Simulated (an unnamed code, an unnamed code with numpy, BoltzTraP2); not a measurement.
# SrAlSiH: deformation potentials from strained cells, part 2 of 2

Aim: how do the band edges of SrAlSiH move and split under small strains? The cell was relaxed beforehand at this level; its volume lies 7.4 % under that of the starting entry.

unnamed code; DFT LDA, scalar-relativistic, plane waves, PAW.

So far. Step 5 (Strained cell: uniform, -0.5 %): The pressure is 1.01 GPa.

### 8. Strained cell: along z, +0.5 % (continued)

From the run's Fermi level; bands 1 to 9 are filled. Levels at the listed points:

```tsv
k1	k2	k3	band 7 (eV)	band 8 (eV)	band 9 (eV)	band 10 (eV)	band 11 (eV)	band 12 (eV)
-0.4542	0.4542	-0.189	-3.647	-2.028	-1.199	0.1846	2.05	3.072
0	-0.4542	-0.189	-3.647	-2.028	-1.199	0.1846	2.05	3.072
-0.4542	0	0.189	-3.647	-2.028	-1.199	0.1846	2.05	3.072
0.3333	0.3333	0	-4.163	-2.824	-1.048	0.5592	2.501	3.365
0	0	0.5	-0.6853	-0.6853	-0.1936	1.269	1.269	1.888
```

### 9. Strained cell: along z, -0.5 %

The same strain reversed: the difference of the two runs gives the linear term.

The cell differs from the one that the last finished run ended in (c 4.745 → 4.697 Å).

File input.yaml:

```yaml
crystal:
  lattice:
    - [4.1728998136, -2.848e-07, 0.0]
    - [-2.0864496602, 3.6138373884, 0.0]
    - [0.0, 0.0, 4.6974153306]
  atoms:
    - { symbol: Sr, position: [0.0, 0.0, 0.0067414022] }
    - { symbol: Al, position: [0.6666666667, 0.3333333333, 0.4664169619] }
    - { symbol: Si, position: [0.3333333333, 0.6666666667, 0.5551582441] }
    - { symbol: H, position: [0.6666666667, 0.3333333333, 0.0946833918] }
kpoints:
  mp_grid: { grid: [9, 9, 6] }
hamiltonian:
  xc: lda
scf:
  occupations: { method: gaussian, width: 0.01 }
  n_extra_bands: 7
output:
  forces: true
  stress: true
  eigenvalues: true
  eigenstates:
    kpoints:
      - [-0.454173521, 0.454173521, -0.188960025]
      - [0.0, -0.454173521, -0.188960025]
      - [-0.454173521, 0.0, 0.188960025]
      - [0.333333333, 0.333333333, 0.0]
      - [0.0, 0.0, 0.5]
  write_potential: true
  volumetric_format: npy
relax:
  adjacent_minimum: "off"
  f_tol: 0.002
  max_steps: 30
```

Run with:

```
$ dft run input.yaml --threads 2 --pin off --max-ram 5120MiB --backend cpu --events-out ev --progress --plain --runs-dir out
```

Numbers of over 12 decimals in the logs are rounded to 6 here.

Output:

```text
[...]
Crystal: 4 atoms, lattice volume = 70.838 Å³
Basis set: ecut = 420 eV, 1377 PW (Γ)
Bands: 16, of which v1, the nominal top of the filled ones, is band 9 counted from 1 (8 counted from 0)
Symmetry: 6 space group operations
[...]
k-points: 62 of 486 (time reversal used)
[...]
k-point 61: bands = [... 5 lower, 1.2571, 3.3802, 4.3615, 6.0995, 9.5734, 11.7620, 12.3205, 12.7502, ... 3 higher]
--- Relaxed structure (7 steps of the walk, 5 accepted, 0 SCFs on fresh bases) ---
  F+E_penalty+E_count = -4583.46292394 eV   max|allowed force component| = 2.453e-4 eV/Å
  atoms:
[...]
- { symbol: Al, position: [0.666667, 0.333333, 0.467229] }
    - { symbol: Si, position: [0.333333, 0.666667, 0.554892] }
    - { symbol: H, position: [0.666667, 0.333333, 0.093614] }
[key lines of the parts left out:]
SCF converged after 4 iterations
Free energy (F): -4583.462924 eV
Fermi energy:    7.692872 eV
P = ⅓ Tr σ = 0.1961 GPa (1.961 kbar)
```

The job ended after 13 s (2 threads of Intel Xeon 6975P-C (Granite Rapids), shared host; peak memory 0.47 GiB).

From the run's Fermi level; bands 1 to 9 are filled. Levels at the listed points:

```tsv
k1	k2	k3	band 7 (eV)	band 8 (eV)	band 9 (eV)	band 10 (eV)	band 11 (eV)	band 12 (eV)
-0.4542	0.4542	-0.189	-3.649	-2.075	-1.214	0.1659	2.089	3.075
0	-0.4542	-0.189	-3.649	-2.075	-1.214	0.1659	2.089	3.075
-0.4542	0	0.189	-3.649	-2.075	-1.214	0.1659	2.089	3.075
0.3333	0.3333	0	-4.211	-2.791	-1.041	0.5302	2.525	3.307
0	0	0.5	-0.731	-0.731	-0.1789	1.207	1.207	1.868
```

### 10. Deformation potentials

Levels of different cells share no zero. Differences between bands need none; single edges are taken against the potential at the nuclei and a deep semicore band.

This step: DFT LDA, scalar-relativistic, plane waves, PAW (unnamed code with numpy post-processing).

This step gave:

```yaml
modulus_for_uniform_scaling_voigt: 65.1 GPa
conduction_volume_potential: 2.436 eV, from the deepest semicore band
valence_volume_potential: 2.395 eV, from the deepest semicore band
longitudinal_constants: 161.3, 161.3, 62 GPa, along x, y and z of the run's Cartesian frame, ions relaxed
effective_acoustic_potentials: 3.99, 2.29 eV, electrons and holes, as the scattering model takes them: the volume part, with a shear part where a uniaxial potential or b and d were obtained; below cubic symmetry the r.m.s. over the strain directions that were run, each counted once
bulk_modulus: 51.3 GPa
volume_deformation_potential_of_the_gap: 0.041 eV, dE_gap/dlnV
pressure_coefficient_of_the_gap: -35.2 meV/GPa
```

Central differences at +-0.005; hydro per unit volume strain; mean over a degenerate set; potential at the nuclei: smooth potential under a Gaussian of 0.2 Å, mean over atoms; neither reference gives absolute potentials. Deformation, by row:

```tsv
strain	band	point	kx (Å⁻¹)	ky (Å⁻¹)	kz (Å⁻¹)	dE/d(strain), from the electrostatic potential at the nuclei (eV)	the same from the deepest semicore band (eV)	lowest branch less the mean (eV)	highest branch less the mean (eV)
hydro	conduction	(0,0.45,0.19)	-0.684	0.395	-0.251	0.743	2.436	-	-
hydro	conduction	K	-1.004	0	0	3.055	4.748	-	-
hydro	valence	A	0	0	-0.665	0.702	2.395	-	-
xx	conduction	(0,0.45,0.19)	-0.684	0.395	-0.251	2.633	3.533	-	-
xx	conduction	(0,0.45,0.19)	0	-0.79	-0.251	-3.861	-2.962	-	-
xx	conduction	K	-1.004	0	0	3.442	4.342	-	-
xx	valence	A	0	0	-0.665	2.117	3.017	-	-
zz	conduction	(0,0.45,0.19)	-0.684	0.395	-0.251	1.26	4.535	-	-
zz	conduction	K	-1.004	0	0	2.281	5.555	-	-
zz	valence	A	0	0	-0.665	-2.085	1.19	-	-
```

One per cent more volume, by uniform scaling, moves the gap of 0.36 eV by +0 meV.

### 11. Summary of results

| Item | Value |
| --- | --- |
| modulus for uniform scaling (Voigt) | 65.1 GPa |
| conduction volume potential | 2.436 eV, from the deepest semicore band |
| valence volume potential | 2.395 eV, from the deepest semicore band |
| longitudinal constants | 161.3, 161.3, 62 GPa, along x, y and z of the run's Cartesian frame, ions relaxed |
| effective acoustic potentials | 3.99, 2.29 eV, electrons and holes, as the scattering model takes them: the volume part, with a shear part where a uniaxial potential or b and d were obtained; below cubic symmetry the r.m.s. over the strain directions that were run, each counted once |
| bulk modulus | 51.3 GPa |
| volume deformation potential of the gap | 0.041 eV, dE_gap/dlnV |
| pressure coefficient of the gap | -35.2 meV/GPa |

In words: The gap changes by 0.04 eV per unit of uniform volume strain, and by -35 meV per GPa of hydrostatic pressure. The gap hardly moves with uniform scaling of the cell. Pressure strains the axes unevenly, the soft one most, so the pressure coefficient follows from the strain along each axis and is not the volume potential over the bulk modulus. Differences between bands need no reference. Shifts of a single edge depend on the reference, and neither one used here is absolute. Spin–orbit coupling is left out, which can shift and split bands of the heavier elements. Below cubic symmetry pressure strains the axes unequally, so the pressure coefficient is built from the potentials along the axes and differs from −a/B.

[Launcher and loader lines and one remark on files are left out of these logs.]

[Logs are printed without paths, hosts, clocks, repeated set-up lines and the standing remarks that a program may print on its own settings, such as how far it seeks lower states.]

[Hosts, paths, dates, database ids (printed as entryN), source tags and the programs' standing remarks are cut or masked in the printed files.]
